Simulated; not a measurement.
# Magnetic state of Cr2CdSe4 from several starts, part 2 of 2

Aim: find out whether Cr2CdSe4 carries moments, and which collinear order costs least.

Plane-wave spin-polarised DFT; first run at PBEsol with U = 3.5 eV on Cr d; each input names its own settings.

So far, largest site moment (μB): step 2 (start 1: ferro ++++) 3.15.

### 3. Order 2, typed as antiferro ++−−

Level of this step: PBEsol with U = 3.5 eV on Cr d; plane-wave spin-polarised DFT, collinear, default PAW files, self-consistent single point.

Opposed moments come next; the k mesh has the same density, so that energies compare.

The shells start from the occupation matrices of the lowest run so far, in the hope that the orders share one orbital state.

File input.yaml:

```yaml
crystal:
  lattice:
    - [0.0, 5.37, 5.37]
    - [5.37, 0.0, 5.37]
    - [5.37, 5.37, 0.0]
  atoms:
    - { symbol: Cr, position: [0.625, 0.625, 0.625], spin: 3.0 }
    - { symbol: Cr, position: [0.125, 0.625, 0.625], spin: 3.0 }
    - { symbol: Cr, position: [0.625, 0.625, 0.125], spin: -3.0 }
    - { symbol: Cr, position: [0.625, 0.125, 0.625], spin: -3.0 }
    - { symbol: Cd, position: [0.0, 0.0, 0.0] }
    - { symbol: Cd, position: [0.25, 0.25, 0.25] }
    - { symbol: Se, position: [0.3894, 0.3894, 0.3894] }
    - { symbol: Se, position: [0.4182, 0.8606, 0.8606] }
    - { symbol: Se, position: [0.3894, 0.3894, 0.8318] }
    - { symbol: Se, position: [0.8606, 0.4182, 0.8606] }
    - { symbol: Se, position: [0.8318, 0.3894, 0.3894] }
    - { symbol: Se, position: [0.8606, 0.8606, 0.8606] }
    - { symbol: Se, position: [0.3894, 0.8318, 0.3894] }
    - { symbol: Se, position: [0.8606, 0.8606, 0.4182] }
magnetization:
  spin_polarized: true
kpoints:
  mp_grid: { grid: [6, 6, 6] }
hamiltonian:
  xc: pbesol
  hubbard:
    occupation_matrices:
      a0_more:
        matrix:
          - [0.5788, -0.0006, -0.0006, 0.0, -0.0012]
          - [-0.0006, 0.987, -0.0017, -0.0011, 0.0017]
          - [-0.0006, -0.0017, 0.987, 0.0011, 0.0017]
          - [0.0, -0.0011, 0.0011, 0.5788, 0.0]
          - [-0.0012, 0.0017, 0.0017, 0.0, 0.987]
      a0_less:
        matrix:
          - [0.2316, -0.0022, -0.0022, 0.0, -0.0044]
          - [-0.0022, 0.0482, 0.0008, -0.0038, -0.0008]
          - [-0.0022, 0.0008, 0.0482, 0.0038, -0.0008]
          - [0.0, -0.0038, 0.0038, 0.2316, 0.0]
          - [-0.0044, -0.0008, -0.0008, 0.0, 0.0482]
      a1_more:
        matrix:
          - [0.5788, 0.0006, -0.0006, 0.0, 0.0012]
          - [0.0006, 0.987, 0.0017, 0.0011, 0.0017]
          - [-0.0006, 0.0017, 0.987, 0.0011, -0.0017]
          - [0.0, 0.0011, 0.0011, 0.5788, 0.0]
          - [0.0012, 0.0017, -0.0017, 0.0, 0.987]
      a1_less:
        matrix:
          - [0.2316, 0.0022, -0.0022, 0.0, 0.0044]
          - [0.0022, 0.0482, -0.0008, 0.0038, -0.0008]
          - [-0.0022, -0.0008, 0.0482, 0.0038, 0.0008]
          - [0.0, 0.0038, 0.0038, 0.2316, 0.0]
          - [0.0044, -0.0008, 0.0008, 0.0, 0.0482]
      a2_more:
        matrix:
          - [0.5788, 0.0006, 0.0006, 0.0, -0.0012]
          - [0.0006, 0.987, -0.0017, 0.0011, -0.0017]
          - [0.0006, -0.0017, 0.987, -0.0011, -0.0017]
          - [0.0, 0.0011, -0.0011, 0.5788, 0.0]
          - [-0.0012, -0.0017, -0.0017, 0.0, 0.987]
      a2_less:
        matrix:
          - [0.2316, 0.0022, 0.0022, 0.0, -0.0044]
          - [0.0022, 0.0482, 0.0008, 0.0038, 0.0008]
          - [0.0022, 0.0008, 0.0482, -0.0038, 0.0008]
          - [0.0, 0.0038, -0.0038, 0.2316, 0.0]
          - [-0.0044, 0.0008, 0.0008, 0.0, 0.0482]
      a3_more:
        matrix:
          - [0.5788, -0.0006, 0.0006, 0.0, 0.0012]
          - [-0.0006, 0.987, 0.0017, -0.0011, -0.0017]
          - [0.0006, 0.0017, 0.987, -0.0011, 0.0017]
          - [0.0, -0.0011, -0.0011, 0.5788, 0.0]
          - [0.0012, -0.0017, 0.0017, 0.0, 0.987]
      a3_less:
        matrix:
          - [0.2316, -0.0022, 0.0022, 0.0, 0.0044]
          - [-0.0022, 0.0482, -0.0008, -0.0038, 0.0008]
          - [0.0022, -0.0008, 0.0482, -0.0038, -0.0008]
          - [0.0, -0.0038, -0.0038, 0.2316, 0.0]
          - [0.0044, 0.0008, -0.0008, 0.0, 0.0482]
    sites:
      - { site: 0, l: d, u_eff: 3.5, starting_ns: [{ spin: up, occupation_matrix: a0_more }, { spin: down, occupation_matrix: a0_less }] }
      - { site: 1, l: d, u_eff: 3.5, starting_ns: [{ spin: up, occupation_matrix: a1_more }, { spin: down, occupation_matrix: a1_less }] }
      - { site: 2, l: d, u_eff: 3.5, starting_ns: [{ spin: up, occupation_matrix: a2_less }, { spin: down, occupation_matrix: a2_more }] }
      - { site: 3, l: d, u_eff: 3.5, starting_ns: [{ spin: up, occupation_matrix: a3_less }, { spin: down, occupation_matrix: a3_more }] }
    projectors: ortho-atomic
scf:
  occupations: { method: fermi_dirac, width: 0.1 }
  lower_state_search: "off"
checkpoint:
  write: ground.run
  compress: false
  write_wavefunctions: false
  write_every: 100000
```

On the command line:

```console
> dft run input.yaml --threads 4 --pin off --max-ram 15360MiB --backend cpu --events-out ev --progress --plain --runs-dir out
```

Numbers of over 12 decimals in the logs are rounded to 6 here.

The program printed:

```text
Warning: crystal.symmetry: narrowed to the stabiliser of the occupation matrices — unitary ops 8 → 4, anti-unitary 8 → 4; lowered by the specified shells (site 0, l: d), (site 1, l: d), (site 2, l: d), (site 3, l: d); largest admitted image defect 4.4e-16, smallest excluded 6.1e-5 — at a rounding scale rather than a splitting's, so precision (not physics) most likely lowered the group: (i) a fixed point transcribed at too few decimals — re-emit the block at full precision (to 7 decimals or more, rounded to nearest) from a symmetrised source (a converged report's `n_mat` / `n_mat_spinor`) (of a frozen-density pass: [rest of the remark cut]
[...]
Crystal: 14 atoms, lattice volume = 309.708 Å³
Basis set: ecut = 420 eV, 5985 PW (Γ)
Bands: 142, of which v1, the nominal top of the filled ones, is band 112 counted from 1 (111 counted from 0)
Symmetry: 4 space group operations
k-points: 68 of 216
[...]
Starting moments: Σ|m| = 12 μB on 4 of 14 sites
[...]
iter 1 solved again at ethr=3.03e-3 eV; its pass at ethr=3.10e-3 eV (dr2=6.79e0 eV) is discarded
[...]
SCF iter   2: F=—  HF=-73157.926058 eV  |F-HF|=—  |Δ(HF+E_count)|=   1.21e-1  Δρ=1.68e-2 (↑1.68e-2 ↓1.68e-2)  dr2=3.06e0  dr2_m=1.90e-2  M=0.000 μB ∫|m|=15.407 μB  β_m=1.00  ethr=3.03e-3  ⟨swp⟩=2.0  Hψ=28820  notcnv=0
[...]
spin=Collinear: Resta preconditioning applied to the charge; magnetization (m = ρ↑ − ρ↓) channel mixes plain (no charge-response kernel on spin).
SCF iter   3: F=—  HF=-73157.350589 eV  |F-HF|=—  |Δ(HF+E_count)|=   5.75e-1  Δρ=6.55e-3 (↑6.55e-3 ↓6.55e-3)  dr2=4.48e-1  dr2_m=3.85e-3  M=-0.000 μB ∫|m|=15.578 μB  β_m=1.00  ethr=1.37e-3  ⟨swp⟩=2.4  Hψ=38494  notcnv=0
[...]
SCF iter   5: F=—  HF=-73157.391220 eV  |F-HF|=—  |Δ(HF+E_count)|=   2.70e-2  Δρ=1.02e-3 (↑1.02e-3 ↓1.02e-3)  dr2=1.47e-2  dr2_m=3.58e-4  M=0.000 μB ∫|m|=15.520 μB  β_m=0.30  ethr=6.83e-5  ⟨swp⟩=2.0  Hψ=35298  notcnv=0  defer=2222
[...]
spin-set hold released at iteration 5 (site moments contracting): the magnetisation degrees of freedom join the quasi-Newton model from the next iteration; the mixer history was flushed
SCF iter   6: F=—  HF=-73157.429528 eV  |F-HF|=—  |Δ(HF+E_count)|=   3.83e-2  Δρ=7.18e-4 (↑7.18e-4 ↓7.18e-4)  dr2=7.87e-3  dr2_m=1.88e-4  M=0.000 μB ∫|m|=15.509 μB  β_m=0.65  ethr=6.54e-6  ⟨swp⟩=2.0  Hψ=18568  notcnv=0  defer=2222
[...]
SCF iter  13: F=-73157.473247 eV  HF=-73157.473247 eV  |F-HF|=7.79e-9  |Δ(HF+E_count)|=   1.20e-8  Δρ=1.05e-6 (↑1.05e-6 ↓1.05e-6)  dr2=1.28e-8  dr2_m=2.11e-10  M=0.000 μB ∫|m|=15.360 μB  ethr=4.46e-11  ⟨swp⟩=3.0  Hψ=44616  notcnv=0
SCF 1 converged in 13 iterations: F = -73157.473247 eV  dr2 = 1.28e-8
[...]
SCF converged after 13 iterations
Magnetization: 0.0000 μB (112.0000 up, 112.0000 down)
Absolute magnetization: 15.3614 μB (∫|ρ↑−ρ↓|, with the PAW one-centre terms)
[...]
Per-site moments (μB) at R_I (Å): [(3.094764, 1.047659), (3.094764, 1.047659), (-3.094762, 1.047659), (-3.094762, 1.047659), (-4.89023414590113e-8, 1.069674), (-4.8902341931014824e-8, 1.069674), (0.058643, 1.047659), (0.058643, 1.047659), (-0.058643, 1.047659), (-0.058643, 1.047659), (0.058643, 1.047659), (0.058643, 1.047659), (-0.058643, 1.047659), (-0.058643, 1.047659)]
Free energy (F): -73157.473247 eV
[...]
Internal energy: -73157.456212 eV  (E = F + TS)
E sigma→0 (E₀):  -73157.464729 eV
Entropy (-TS):   -0.017035 eV (-1.217 meV/atom)
Fermi energy:    9.661110 eV
[...]
--- Specified on-site occupations, and those of the state reported ---
  electrons in the specified blocks: 18.9056 specified, 18.8708 found
  site 2 (l=d) ↓: largest change of an orbital's occupation 0.0299; electrons 4.1186 specified, 4.0895 found; spectral distance 0.0302
[...]
site 0 (l=d) ↑: largest change of an orbital's occupation 0.0299; electrons 4.1186 specified, 4.0895 found; spectral distance 0.0302
[...]
Occupation matrices written to <dir>
```

The job ended after 1.9 min (4 threads of Arm Neoverse V2, shared host; peak memory 4.7 GiB; 7.6 min of CPU time).

Site moment by atom:

| atom | site moment (μB) |
| --- | --- |
| Cr1 | 3.09 |
| Cr2 | 3.09 |
| Cr3 | -3.09 |
| Cr4 | -3.09 |
| Cd5 | 0.00 |
| Cd6 | 0.00 |
| Se7 | 0.06 |
| Se8 | 0.06 |
| Se9 | -0.06 |
| Se10 | -0.06 |
| Se11 | 0.06 |
| Se12 | 0.06 |
| Se13 | -0.06 |
| Se14 | -0.06 |

The run ends antiferromagnetic, with moments up to 3.09 μB, 20.7 meV an atom above the first run in free energy.

### 4. Order 3, typed as ferri +++−

The density is converged from the given moments; the state reached depends on that start.

The shells start from the occupation matrices of the lowest run so far, in the hope that the orders share one orbital state.

Edit input.yaml of step 3 so:

```diff
@@ -8,3 +8,3 @@
     - { symbol: Cr, position: [0.125, 0.625, 0.625], spin: 3.0 }
-    - { symbol: Cr, position: [0.625, 0.625, 0.125], spin: -3.0 }
+    - { symbol: Cr, position: [0.625, 0.625, 0.125], spin: 3.0 }
     - { symbol: Cr, position: [0.625, 0.125, 0.625], spin: -3.0 }
@@ -87,3 +87,3 @@
       - { site: 1, l: d, u_eff: 3.5, starting_ns: [{ spin: up, occupation_matrix: a1_more }, { spin: down, occupation_matrix: a1_less }] }
-      - { site: 2, l: d, u_eff: 3.5, starting_ns: [{ spin: up, occupation_matrix: a2_less }, { spin: down, occupation_matrix: a2_more }] }
+      - { site: 2, l: d, u_eff: 3.5, starting_ns: [{ spin: up, occupation_matrix: a2_more }, { spin: down, occupation_matrix: a2_less }] }
       - { site: 3, l: d, u_eff: 3.5, starting_ns: [{ spin: up, occupation_matrix: a3_less }, { spin: down, occupation_matrix: a3_more }] }
```

The program printed:

```text
[...]
Crystal: 14 atoms, lattice volume = 309.708 Å³
Basis set: ecut = 420 eV, 5985 PW (Γ)
Bands: 142, of which v1, the nominal top of the filled ones, is band 112 counted from 1 (111 counted from 0)
Symmetry: 4 space group operations
k-points: 68 of 216
[...]
Starting moments: Σ|m| = 12 μB on 4 of 14 sites
[...]
Free energy (F): -73157.545114 eV
[...]
Internal energy: -73157.525223 eV  (E = F + TS)
E sigma→0 (E₀):  -73157.535169 eV
Entropy (-TS):   -0.019891 eV (-1.421 meV/atom)
Fermi energy:    9.652641 eV
[...]
--- Specified on-site occupations, and those of the state reported ---
  electrons in the specified blocks: 18.9056 specified, 18.8792 found
[...]
Occupation matrices written to <dir>
[key lines of the parts left out:]
SCF converged after 18 iterations
Magnetization: 6.0059 μB (115.0029 up, 108.9971 down)
```

Wall time 2.8 min (4 threads); peak memory 4.6 GiB.

Site moment by atom:

| atom | site moment (μB) |
| --- | --- |
| Cr1 | 3.12 |
| Cr2 | 3.12 |
| Cr3 | 3.12 |
| Cr4 | -3.07 |
| Cd5 | -0.01 |
| Cd6 | -0.01 |
| Se7 | -0.07 |
| Se8 | -0.07 |
| Se9 | -0.07 |
| Se10 | -0.18 |
| Se11 | -0.07 |
| Se12 | -0.07 |
| Se13 | -0.18 |
| Se14 | -0.07 |

The run ends ferrimagnetic, with moments up to 3.12 μB, 15.6 meV an atom above the first run in free energy.

### 5. The states side by side

Lowest of the starts tried; no proof of the ground state. Ranking, by row:

| typed order | final state | order kept | energy over the lowest (meV an atom) | energy (meV a magnetic atom) | largest moment (μB) | net moment (μB a cell) | atoms |
| --- | --- | --- | --- | --- | --- | --- | --- |
| ferro ++++ | ferromagnetic | yes | 0 | 0 | 3.151 | 12.01 | 14 |
| ferri +++- | ferrimagnetic | yes | 15.57 | 54.49 | 3.123 | 6.006 | 14 |
| antiferro ++-- | antiferromagnetic | yes | 20.7 | 72.45 | 3.095 | 0 | 14 |

### 6. Do the couplings give these energies?

Couplings from a run on the lowest state (constrained moments), the nearest shells, then any above a tenth of the largest J:

| pair | distance (Å) | mean J (meV) | range within the shell (meV) |
| --- | --- | --- | --- |
| Cr–Cr | 3.80 | 9.13 | 0 |
| Cr–Cr | 6.58 | 0.113 | 0 |
| Cr–Cr | 7.59 | -0.617 | 0.10 |
| Cr–Cr | 8.49 | -0.0296 | 0 |
| Cr–Cr | 10.05 | -0.00612 | 0 |

With E = −Σ J e·e over ordered pairs, summed pair by pair out to 10.74 Å, the orders cost (meV a magnetic atom):

| typed order | self-consistent | from the couplings |
| --- | --- | --- |
| ferro ++++ | 0.0 | 0.0 |
| ferri +++- | 54.5 | 55.6 |
| antiferro ++-- | 72.5 | 74.1 |

### 7. Outcome

```
lowest state found                : ferromagnetic (typed ferro ++++)
largest site moment in that state : 3.15 μB
net moment a cell in that state   : 12.0 μB
next state                        : ferrimagnetic, 54.5 meV a magnetic atom higher
```

What this shows: Of the runs that finished, the ferromagnetic state from the start «ferro ++++» lies lowest, with moments up to 3.15 μB, 54 meV a magnetic atom below the next, a ferrimagnetic state. The moments on Cr change by no more than 3 % between the orders, so they keep their size. The couplings rank the orders as the self-consistent runs do; the largest miss is 1.69 meV, on an order at 72.5 meV.

Caveats: Only 3 distinct collinear end states were compared; further patterns, canted and longer-period orders are not in the ranking. The cell is a database entry; whether it is the phase that this substance takes at low temperature was not checked, so the results belong to this structure alone.

[Logs and program files are shortened in this print: banners, set-up blocks, solver, clock and traceback lines can be left out without a mark of their own.]

[Logs are printed without paths, hosts, clocks, repeated set-up lines and the standing remarks that a program may print on its own settings, such as how far it seeks lower states.]

[Hosts, paths, dates, database ids (printed as entryN), source tags and the programs' standing remarks are cut or masked in the printed files.]

[Where a cell is said to come from a database of computed structures, the database is the Materials Project.]
